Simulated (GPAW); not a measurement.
Computed results, one entry a study.

```cif
data_agi
_symmetry_space_group_name_H-M 'F-43m'
_symmetry_Int_Tables_number 216
_cell_length_a 6.4730
_cell_length_b 6.4730
_cell_length_c 6.4730
_cell_angle_alpha 90.000
_cell_angle_beta 90.000
_cell_angle_gamma 90.000
_cell_volume 271.22
loop_
_atom_site_label
_atom_site_type_symbol
_atom_site_symmetry_multiplicity
_atom_site_Wyckoff_symbol
_atom_site_fract_x
_atom_site_fract_y
_atom_site_fract_z
_atom_site_occupancy
I1 I 4 c 0.25000 0.25000 0.25000 1
Ag1 Ag 4 a 0.00000 0.00000 0.00000 1
_calc_subject 'AgI: optical spectrum from first principles'
_calc_method 'DFT, PBE, plane-wave PAW (GPAW data sets), scalar-relativistic, RPA, optical limit'
_calc_program 'GPAW 26.7.0'
_calc_settings 'response mesh 9×9×9, line width 0.15 eV, local field cutoff 50 eV, cutoff 500 eV, RPA kernel'
_calc_cost '1 run, 12 s in all on 1 thread of Arm Neoverse V1, shared host (the runs of this entry)'
_calc_notes 'The database entry behind the starting cell differs from later determinations by our own check (about 0.3 % short). In this version of GPAW the matrix elements of the optical limit are incomplete, which can lower ε − 1 by up to a tenth where first-row anions or d states rule, and shift it by more in d metals. Excitons and phonon-assisted transitions are missing; PBE gaps are as a rule too small, which pulls the onset down and ε∞ up. Distinct maxima of Im ε, read by a parabola through the highest points, lie at 3.85 eV (4.2), 5.51 eV (6.3), 6.91 eV (5.3) and 7.96 eV (4.3). Spin-orbit coupling is left out although heavy atoms are present.'
_calc_electronic_dielectric_constant_eps_infinity_mean_over_x_y_and_z_by_symmetry_where_fewer_were_run_rpa '5.04'
_calc_main_peak_of_im_epsilon_first_axis '5.51 eV'
```

```cif
data_baf2
_symmetry_space_group_name_H-M 'Fm-3m'
_symmetry_Int_Tables_number 225
_cell_length_a 6.2001
_cell_length_b 6.2001
_cell_length_c 6.2001
_cell_angle_alpha 90.000
_cell_angle_beta 90.000
_cell_angle_gamma 90.000
_cell_volume 238.34
loop_
_atom_site_label
_atom_site_type_symbol
_atom_site_symmetry_multiplicity
_atom_site_Wyckoff_symbol
_atom_site_fract_x
_atom_site_fract_y
_atom_site_fract_z
_atom_site_occupancy
Ba1 Ba 4 a 0.00000 0.00000 0.00000 1
F1 F 8 c 0.25000 0.25000 0.75000 1
_calc_subject 'BaF2 (Frankdicksonite): optical spectrum from first principles'
_calc_method 'DFT, LDA, plane-wave PAW (GPAW data sets), scalar-relativistic, RPA, optical limit'
_calc_program 'GPAW 26.7.0'
_calc_settings 'response mesh 8×8×8, line width 0.15 eV, local field cutoff 50 eV, cutoff 500 eV, RPA kernel'
_calc_cost '1 run, 11 s in all on 1 thread of Arm Neoverse V1, shared host (the runs of this entry)'
_calc_notes 'In this version of GPAW the matrix elements of the optical limit are incomplete, which can lower ε − 1 by up to a tenth where first-row anions or d states rule, and shift it by more in d metals. Excitons and phonon-assisted transitions are missing; LDA gaps are as a rule too small, which pulls the onset down and ε∞ up. Distinct maxima of Im ε, read by a parabola through the highest points, lie at 9.68 eV (3.9), 10.44 eV (3.2) and 11.87 eV (2.3). Spin-orbit coupling is left out although heavy atoms are present.'
_calc_electronic_dielectric_constant_eps_infinity_mean_over_x_y_and_z_by_symmetry_where_fewer_were_run_rpa '2.30'
_calc_main_peak_of_im_epsilon_first_axis '9.68 eV'
```

[Machine, clock and banner lines and Python warnings are left out of the logs.]

[Logs are printed without paths, hosts, clocks, repeated set-up lines and the standing remarks that a program may print on its own settings, such as how far it seeks lower states.]

[Hosts, paths, dates, database ids (printed as entryN), source tags and the programs' standing remarks are cut or masked in the printed files.]
